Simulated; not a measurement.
## ThH2 (I4/mmm): phonon inputs changed

Wanted: the effect of changed and faulty phonon settings on ThH2 (I4/mmm).

Method: DFT PBEsol, scalar-relativistic, plane waves, PAW.

## (1) The structure

It takes space group I4/mmm (No. 139, tetragonal). Conventional cell: a = 4.098 Å, b = 4.098 Å, c = 5.036 Å, α = 90.00°, β = 90.00°, γ = 90.00°. Nearest to Th lie 8 H at 2.40 Å. H has 4 Th at 2.40 Å nearest. Farther neighbours are not listed.

## (2) Zone-centre response

The volume is held at that of the database entry; atoms and shape were relaxed in runs that are not shown. The zone centre comes first: it holds the modes that light can see, as far as symmetry allows. No field response is asked, since the mesh shows no gap.

File input.yaml:

```yaml
crystal:
  lattice:
    - [-2.0488109356, 2.0488109356, 2.5179200983]
    - [2.0488109356, -2.0488109356, 2.5179200983]
    - [2.0488109356, 2.0488109356, -2.5179200983]
  atoms:
    - { symbol: Th, position: [0.0, 0.0, 0.0] }
    - { symbol: H, position: [0.75, 0.25, 0.5] }
    - { symbol: H, position: [0.25, 0.75, 0.5] }
kpoints:
  mp_grid: { grid: [16, 16, 16] }
hamiltonian:
  xc: pbesol
scf:
  occupations: { method: methfessel_paxton, width: 0.2 }
output:
  eigenvalues: true
phonons:
  method: dfpt
```

Started as:

```
> dft run input.yaml --threads 4 --pin off --max-ram 16384MiB --backend cpu --events-out ev --progress --plain --runs-dir out
```

Numbers of over 12 decimals in the logs are rounded to 6 here.

The log of the run:

```text
zone centre: on kpoints.mp_grid the ground state, and the responses unless they are solved on pairs of k-points, stand on 621 of the mesh's 4096 k-points, reduced under 4 symmetry operations, with k and −k counted as one. Each operation leaves every solved displacement unchanged or reverses it
Engine: dft, x86_64-unknown-linux-gnu
Pseudopotentials: kind: paw
Pseudopotential: Th, paw, valence charge 12, recommended cutoff 420 eV (normal), Th.paw
Pseudopotential: H, paw, valence charge 1, recommended cutoff 420 eV (normal), H.paw
Functional definition: PBEsol
  exchange = pbesol_x
  correlation = pbesol_c
Crystal: 3 atoms, lattice volume = 42.277 Å³
Basis set: ecut = 420 eV, 845 PW (Γ), exchange–correlation on 54×54×54 points (8 copies of the dense FFT grid, shifted against one another)
Bands: 11, of which v1, the nominal top of the filled ones, is band 7 counted from 1 (6 counted from 0)
Symmetry: 16 space group operations
k-points: 621 of 4096 (irreducible under 4 space group operations, time reversal used)
Non-local potential: Th, projectors of the file, l = 0: 3, l = 1: 2, l = 2: 2, l = 3: 3
Non-local potential: H, projectors of the file, l = 0: 2, l = 1: 1
PAW form: soft (Blöchl's): semilocal exchange-correlation on the pseudo side does not see the compensation charge
PAW frozen core: Th, regenerated for the run's functional, and the local potential with it (the file was generated under x = pbe(κ = 0.804, μ = 0.219515), c = pbe(β = 0.066725))
PAW one-centre angular grid: Th, 590 points (default); XC on 64 Gauss nodes
PAW one-centre angular grid: H, 110 points (default); XC on 64 Gauss nodes
Initial density: superposition of atomic densities (neutral atoms: chi_scale 0, normalization atom), corrected by the library's trained network
Initial wavefunctions: pseudopotential atomic-orbital guess
Functional: x = pbesol(κ = 0.804, μ = 0.123457), c = pbesol(β = 0.046)
SCF iter   1: F=—  HF=-13088.909344 eV  |F-HF|=—  |Δ(HF+E_count)|=         —  Δρ=7.18e-3  dr2=1.54e-2  ethr=1.77e-3  ⟨swp⟩=4.9  Hψ=69358  notcnv=0
automatic band count: the SCF goes on with 15 bands, as 11 were too few: they end inside the smearing window of the response
preconditioner: auto → Kerker (q_TF=auto, 2.269 Å⁻¹)  [metal: Δε(μ)=0.001 eV  Ē_g=12.585 eV  σ=0.200 eV  W_gap=0.00  n_scr=12 (ndim 8)  ℏωp=19.8 eV  f_vac=0.000  D(μ)=1.19/eV (n_scr^D=12)]
SCF iter   2: F=—  HF=-13088.906018 eV  |F-HF|=—  |Δ(HF+E_count)|=   3.33e-3  S|Δr|=    0.00e0  Δρ=3.68e-3  dr2=4.38e-3  ethr=1.10e-4  ⟨swp⟩=1.0  Hψ=14286  notcnv=0
SCF iter   3: F=—  HF=-13088.904715 eV  |F-HF|=—  |Δ(HF+E_count)|=   1.30e-3  S|Δr|=    0.00e0  Δρ=3.61e-4  dr2=6.22e-5  ethr=3.13e-5  ⟨swp⟩=2.0  Hψ=9851  notcnv=0
SCF iter   4: F=—  HF=-13088.904706 eV  |F-HF|=—  |Δ(HF+E_count)|=   9.09e-6  S|Δr|=    0.00e0  Δρ=9.10e-5  dr2=4.01e-6  ethr=4.44e-7  ⟨swp⟩=2.3  Hψ=11979  notcnv=0
SCF iter   5: F=—  HF=-13088.904704 eV  |F-HF|=—  |Δ(HF+E_count)|=   1.33e-6  S|Δr|=    0.00e0  Δρ=1.76e-5  dr2=1.82e-7  ethr=2.87e-8  ⟨swp⟩=1.7  Hψ=9594  notcnv=0
SCF iter   6: F=—  HF=-13088.904705 eV  |F-HF|=—  |Δ(HF+E_count)|=   5.22e-7  S|Δr|=    0.00e0  Δρ=4.06e-6  dr2=6.20e-9  ethr=1.30e-9  ⟨swp⟩=2.4  Hψ=11078  notcnv=0
SCF iter   7: F=—  HF=-13088.904705 eV  |F-HF|=—  |Δ(HF+E_count)|=  8.66e-10  S|Δr|=    0.00e0  Δρ=5.71e-7  dr2=9.23e-11  ethr=4.43e-11  ⟨swp⟩=2.3  Hψ=11007  notcnv=0
SCF iter   8: F=-13088.904705 eV  HF=-13088.904705 eV  |F-HF|=3.64e-12  |Δ(HF+E_count)|=  6.37e-11  S|Δr|=    0.00e0  Δρ=9.28e-8  dr2=2.87e-12  ethr=1.00e-12  ⟨swp⟩=9.7  Hψ=41714  notcnv=0
SCF 1 converged in 8 iterations: F = -13088.904705 eV  dr2 = 2.87e-12
  greatest PAW one-centre occupation: 0.979 electrons in one spin orbital (limit 2), on the Th atom at site 0 (counted from 0), in its partial waves of l = 0
DFPT response loops at Γ: preconditioner auto → Kerker (q_TF=auto, 2.269 Å⁻¹) (partly filled bands, converged f_vac=0.000); β = 1.00, the filter's whole step (`scf.mixing.beta` (0.50) is not read by the response loops under this deck's `scf.mixing.preconditioner`; to damp them name `kerker` or `kerker_dos`, under which they read `scf.mixing.beta`, and type it under 1.00, their step now; both keys bind the ground state too); Broyden in place of MSR1
SCF converged after 8 iterations
Stability not checked: this state was not tested for a lower state beside it, because cold or Methfessel-Paxton smearing, or corrected tetrahedra, fill the levels in a way that the test cannot read (fill_not_monotonic; see scf.lower_state_search)
Free energy (F): -13088.904705 eV
Harris-Foulkes:  -13088.904705 eV  (|F-HF|=3.64e-12)
Internal energy: -13088.904594 eV  (E = F + TS)
E sigma→0 (E₀):  -13088.904677 eV
Entropy (-TS):   -0.000111 eV (-0.037 meV/atom)
Fermi energy:    12.355600 eV
--- Per-component energies (eV) ---
  E_band       = -37.654304
  E_kinetic    = 250.175395
  E_local      = -394.148042  (includes V_loc(G=0)·N_el)
  E_nonlocal   = 160.731093
  E_hartree    = 97.055344
  E_xc         = -403.765104
  E_vxc        = -200.932039  (∫ρ·V_xc dr)
  E_paw        = -11873.763855  (= ΣΔE_a)
  E_vpaw       = -47.589074  (= ΣTr[D̂ρ^β])
  E_aug_tail   = -0.002322  (compensation charges beyond the density's cutoff)
  E_ewald      = -925.324433
  E_core_change = 0.137329  (= ΣΔE_core)
  E_smearing   = -0.000111  (= −TS)
  E_closure    = 0.000000  (closes the sum)
  Σ components = -13088.904705   (vs F -13088.904705, Δ=0.00e0)
--- Band table (eV; the first three rows and the last of 621) ---
  k-point 0: bands = [... 3 lower, -5.0723, 4.3030, 8.7074, 12.2493, 12.2493, 13.1598, 13.3672, 13.3672, ... 4 higher]
  k-point 1: bands = [... 3 lower, -5.0910, 4.4492, 8.5699, 12.3344, 12.4094, 13.0857, 13.1641, 13.4952, ... 4 higher]
  k-point 2: bands = [... 3 lower, -5.1434, 4.8662, 8.2352, 12.5721, 12.6553, 12.7958, 13.0240, 13.7004, ... 4 higher]
  k-point 620: bands = [... 3 lower, -5.7153, 5.7662, 9.5502, 9.6010, 13.5612, 13.5982, 13.5982, 14.4684, ... 4 higher]
--- Phonons (Γ-DFPT): 4 representative perturbations + reference, on 621 of 4096 k-points (Σ response iterations 12) ---
  k mesh reduced under 4 symmetry operations, with k and −k counted as one. Each operation leaves every solved displacement unchanged or reverses it
  ASR residual: 5.452e-5 → 0.000e0 eV/Å²; symmetrization residual: 1.880e-6 eV/Å²
  ASR residual per site (eV/Å²): 5.45e-5 1.32e-5 1.32e-5
  Γ frequencies (cm⁻¹): 0.00 0.00 0.00 868.94 878.53 878.53 946.88 946.88 970.58
  non-analytic LO–TO correction: not included (Born effective charges unavailable; polar crystals: no LO–TO splitting at Γ)
```

The job ended after 38 s (4 threads of Intel Xeon Platinum 8259CL at 2.50GHz (Skylake/Cascade Lake), shared host; peak memory 1.5 GiB).

Numbers from this step:

| Item | Value |
| --- | --- |
| volume per atom | 14.09 Å³ |
| gap on the k-mesh | 0 eV |
| sum-rule residual before enforcement | 5.45e-5 eV/Å² |
| point group | 4/mmm |
| highest optical mode at the zone centre (no LO-TO term) | 970.6 cm⁻¹ |
| lowest optical zone-centre mode | 868.9 cm⁻¹ |

Patterns of degenerate modes are one choice out of their space. The modes at Γ (shares of kinetic energy by element, %):

| mode | frequency (cm⁻¹) | symmetry | Th % | H % |
| --- | --- | --- | --- | --- |
| 1 | 0.0 | acoustic | 99 | 1 |
| 2 | 0.0 | acoustic | 99 | 1 |
| 3 | 0.0 | acoustic | 99 | 1 |
| 4 | 868.9 | A2u | 1 | 99 |
| 5 | 878.5 | Eu | 1 | 99 |
| 6 | 878.5 | Eu | 1 | 99 |
| 7 | 946.9 | Eg | 0 | 100 |
| 8 | 946.9 | Eg | 0 | 100 |
| 9 | 970.6 | B1g | 0 | 100 |

Displacements in mode 4 (868.9 cm⁻¹), the largest set to 1:
```
Th1  0.00  0.00 -0.01
H2   0.00  0.00  1.00
H3   0.00  0.00  1.00
```

Displacements in mode 5 (878.5 cm⁻¹), the largest set to 1:
```
Th1  0.00 -0.01  0.00
H2   0.00  1.00  0.00
H3   0.00  1.00  0.00
```

Before it was imposed, the acoustic sum rule was missed by 5.5e-5 eV/Å². Small misses are needed for a sound result but don't prove that mesh and cutoff are converged. The lowest optical mode is real, 869 cm⁻¹.

## (3) The dispersion

Stability and thermal properties need the whole zone. Linear response on a 4×4×4 q mesh gives force constants as far as a supercell of that size would.

input.yaml, the sections that differ from step 2:

```yaml
phonons:
  method: dfpt
  qmesh: [4, 4, 4]
  temperatures: { t_max: 400, t_step: 50 }
  qpath:
    path:
      - [[0.0, 0.0, 0.0], [0.0, 0.0, 0.5], [0.25, 0.25, 0.25], [0.0, 0.5, 0.0], [0.0, 0.0, 0.0], [0.5, 0.5, -0.5], [0.41552359, 0.58447641, -0.41552359]]
      - [[-0.41552359, 0.41552359, 0.41552359], [0.0, 0.0, 0.0]]
      - [[0.0, 0.0, 0.5], [-0.33104717, 0.33104717, 0.5]]
      - [[0.5, 0.5, -0.33104717], [0.5, 0.5, -0.5]]
    npoints: 10
# crystal, kpoints, hamiltonian, scf, output: as in step 2
```

The log of the run:

```text
Warning: phonons: the dynamical matrix that this run interpolates holds no multipole term above the dipole-dipole one, and a site of this crystal is no centre of inversion, so its interpolated transverse optical and acoustic branches and sound speeds can stay off near Gamma, and the density of states and the thermodynamics with them. What a run solves at a wave vector of phonons.qpoints, Gamma apart, where the deck admits one, is free of this, and under fd what a larger phonons.supercell samples
[...]
Crystal: 3 atoms, lattice volume = 42.277 Å³
Basis set: ecut = 420 eV, 845 PW (Γ), exchange–correlation on 54×54×54 points (8 copies of the dense FFT grid, shifted against one another)
Bands: 11, of which v1, the nominal top of the filled ones, is band 7 counted from 1 (6 counted from 0)
Symmetry: 16 space group operations
k-points: 349 of 4096
[...]
SCF iter   1: F=—  HF=-13088.909346 eV  |F-HF|=—  |Δ(HF+E_count)|=         —  Δρ=7.18e-3  dr2=1.54e-2  ethr=1.77e-3  ⟨swp⟩=4.9  Hψ=39017  notcnv=0
[...]
SCF iter   8: F=-13088.904705 eV  HF=-13088.904705 eV  |F-HF|=0.00e0  |Δ(HF+E_count)|=  5.46e-11  S|Δr|=    0.00e0  Δρ=9.15e-8  dr2=2.76e-12  ethr=1.00e-12  ⟨swp⟩=9.7  Hψ=23388  notcnv=0
SCF 1 converged in 8 iterations: F = -13088.904705 eV  dr2 = 2.76e-12
[...]
iter 1 solved again at ethr=2.33e-8 eV; its pass at ethr=3.10e-3 eV (dr2=3.26e-6 eV) is discarded
SCF iter   1: F=—  HF=-13088.904705 eV  |F-HF|=—  |Δ(HF+E_count)|=         —  Δρ=2.80e-7  dr2=2.16e-11  ethr=2.33e-8  ⟨swp⟩=4.1  Hψ=32744  notcnv=0
eigensolver tolerance schedule: the retry pair's looser diagonalisation over-reported the residual by 150897.09 of it (diagonalisation noise at an unbounded share of the residual, at the tolerance the schedule requests for it); recorded, not acted on — ethr = c·dr2/N_el stays at c = 1.0e-1
[...]
SCF iter   2: F=—  HF=-13088.904705 eV  |F-HF|=—  |Δ(HF+E_count)|=   2.96e-7  S|Δr|=    0.00e0  Δρ=1.05e-7  dr2=3.07e-12  ethr=1.00e-12  ⟨swp⟩=1.9  Hψ=15936  notcnv=0
SCF iter   3: F=-13088.904705 eV  HF=-13088.904705 eV  |F-HF|=1.82e-12  |Δ(HF+E_count)|=  5.46e-12  S|Δr|=    0.00e0  Δρ=7.01e-8  dr2=1.38e-12  ethr=1.00e-12  ⟨swp⟩=1.0  Hψ=9074  notcnv=0
SCF 2 converged in 3 iterations: F = -13088.904705 eV  dr2 = 1.38e-12
phonons: the bands overlap, so this run is a metal and interpolates without the dipole-dipole term. If the crystal is really an insulator or semiconductor, its LO-TO splitting is missing
NSCF: frozen V_eff on 349 k-points
WARN: eigensolver did not converge in 5 slots of this pass, the one above among them; of largest residual over every band (k=207): 1 band(s) unlocked (lowest unlocked band 14, counted from 0; max residual 7.48e-4 eV among the unlocked bands, 7.48e-4 eV over every band); of lowest unlocked band (k=16): band 14
[...]
DFPT response loops at q = (0, 0, 0) (fractional): preconditioner auto → Kerker (q_TF=auto, 2.269 Å⁻¹) (partly filled bands, converged f_vac=0.000); β = 1.00, the filter's whole step (`scf.mixing.beta` (0.50) is not read by the response loops under this deck's `scf.mixing.preconditioner`; to damp them name `kerker` or `kerker_dos`, under which they read `scf.mixing.beta`, and type it under 1.00, their step now; both keys bind the ground state too); Broyden in place of MSR1
[...]
SCF converged after 8 iterations
[...]
Free energy (F): -13088.904705 eV
[...]
Internal energy: -13088.904594 eV  (E = F + TS)
E sigma→0 (E₀):  -13088.904677 eV
Entropy (-TS):   -0.000111 eV (-0.037 meV/atom)
Fermi energy:    12.355600 eV
[...]
--- Band table (eV; the first three rows and the last of 349) ---
  k-point 0: bands = [... 3 lower, -5.0723, 4.3030, 8.7074, 12.2493, 12.2493, 13.1598, 13.3672, 13.3672, ... 4 higher]
  k-point 1: bands = [... 3 lower, -5.0910, 4.4492, 8.5699, 12.3344, 12.4094, 13.0857, 13.1641, 13.4952, ... 4 higher]
  k-point 2: bands = [... 3 lower, -5.1434, 4.8662, 8.2352, 12.5721, 12.6553, 12.7958, 13.0240, 13.7004, ... 4 higher]
  k-point 348: bands = [... 3 lower, -5.7153, 5.7662, 9.5502, 9.6010, 13.5612, 13.5982, 13.5982, 14.4684, ... 4 higher]
--- Phonons (Γ-DFPT): 4 representative perturbations + reference (Σ response iterations 12) ---
  ASR residual: 5.173e-5 → 0.000e0 eV/Å²; symmetrization residual: 1.965e-7 eV/Å²
  ASR residual per site (eV/Å²): 5.17e-5 1.44e-5 1.44e-5
  Γ frequencies (cm⁻¹): 0.00 0.00 0.00 868.94 878.53 878.53 946.88 946.88 970.58
--- Phonons (arbitrary-q DFPT): 13 irreducible q on the 4×4×4 mesh ---
  q = [0.0000, 0.0000, 0.0000] (star 1, of the zone-centre solve; hermiticity 6.93e-8, symmetrization 9.86e-15): 0.00 0.00 0.00 868.94 878.53 878.53 946.88 946.88 970.58
  q = [0.0000, 0.0000, 0.2500] (star 4, 4 solved perturbations in 6672 linear systems a pass and spin channel, the states on 2176 of 4096 k-point pairs; hermiticity 3.38e-8, symmetrization 7.07e-14): 54.31 57.07 88.36 851.05 876.78 913.33 934.77 936.52 969.04
[...]
q = [0.0000, 0.2500, 0.0000] (star 8, 6 solved perturbations on 2176 of 4096 k-point pairs; hermiticity 4.06e-8, symmetrization 2.91e-14): 32.04 44.31 82.47 866.15 869.88 890.23 944.75 949.22 960.08
[...]
sum rule: each row above includes the acoustic sum rule's correction from the zone centre's row sums; it moved no ω² by more than (1.97 cm⁻¹)²
  mesh force constants: q→R imaginary residual 8.14e-19; ASR residual 5.173e-5 → 0.000e0 eV/Å²; symmetrization residual 2.220e-15 eV/Å²
  interpolated dispersion: 94 rows × 9 modes
  density of states and harmonic sums: on the 20×20×24 q-mesh, interpolated from the force constants of a 4×4×4 supercell (no non-analytic term)
  largest difference from the sums on the solved wave vectors: F 5.62e-3 eV, S 1.81e-5 and C_V 4.01e-6 eV/K
  zero-point energy: 0.353921 eV/cell   skipped modes (ω ≤ 0): 3   left out of the sums: 3.47e-5 of the cell's modes: C_V's classical limit lies that fraction below 3 k_B per atom; for a crystal, a wire or a layer, F and S can be off by more, and a phonons.interpolated_qmesh denser along its periods is the remedy for the sampling
```

Wall time 20 min (4 threads); peak memory 6.2 GiB; 77 min of CPU time.

This step gave:

```yaml
sum_rule_residual_before_enforcement: 5.17e-5 eV/Å²
lowest_frequency_on_the_path: 0 cm⁻¹
highest_frequency_on_the_path_or_at_a_solved_wavevector: 1004 cm⁻¹
mean_frequency: 634.4 cm⁻¹
debye_temperature_second_moment: 1386 K
logarithmic_mean_frequency: 396.7 cm⁻¹
lowest_mode_on_the_q_mesh_acoustic_modes_at_gamma_apart: 32.04 cm⁻¹
zero_point_energy_per_atom: 118.0 meV
heat_capacity_at_300_k: 12.34 J/(mol atoms K)
vibrational_entropy_at_300_k: 17.99 J/(mol atoms K)
edges_of_the_widest_gap_between_branches_on_path_and_mesh: 127.9, 838.9 cm⁻¹
```

[end of part 1 of 2]

[Logs are printed without paths, hosts, clocks, repeated set-up lines and the standing remarks that a program may print on its own settings, such as how far it seeks lower states.]

[Hosts, paths, dates, database ids (printed as entryN), source tags and the programs' standing remarks are cut or masked in the printed files.]
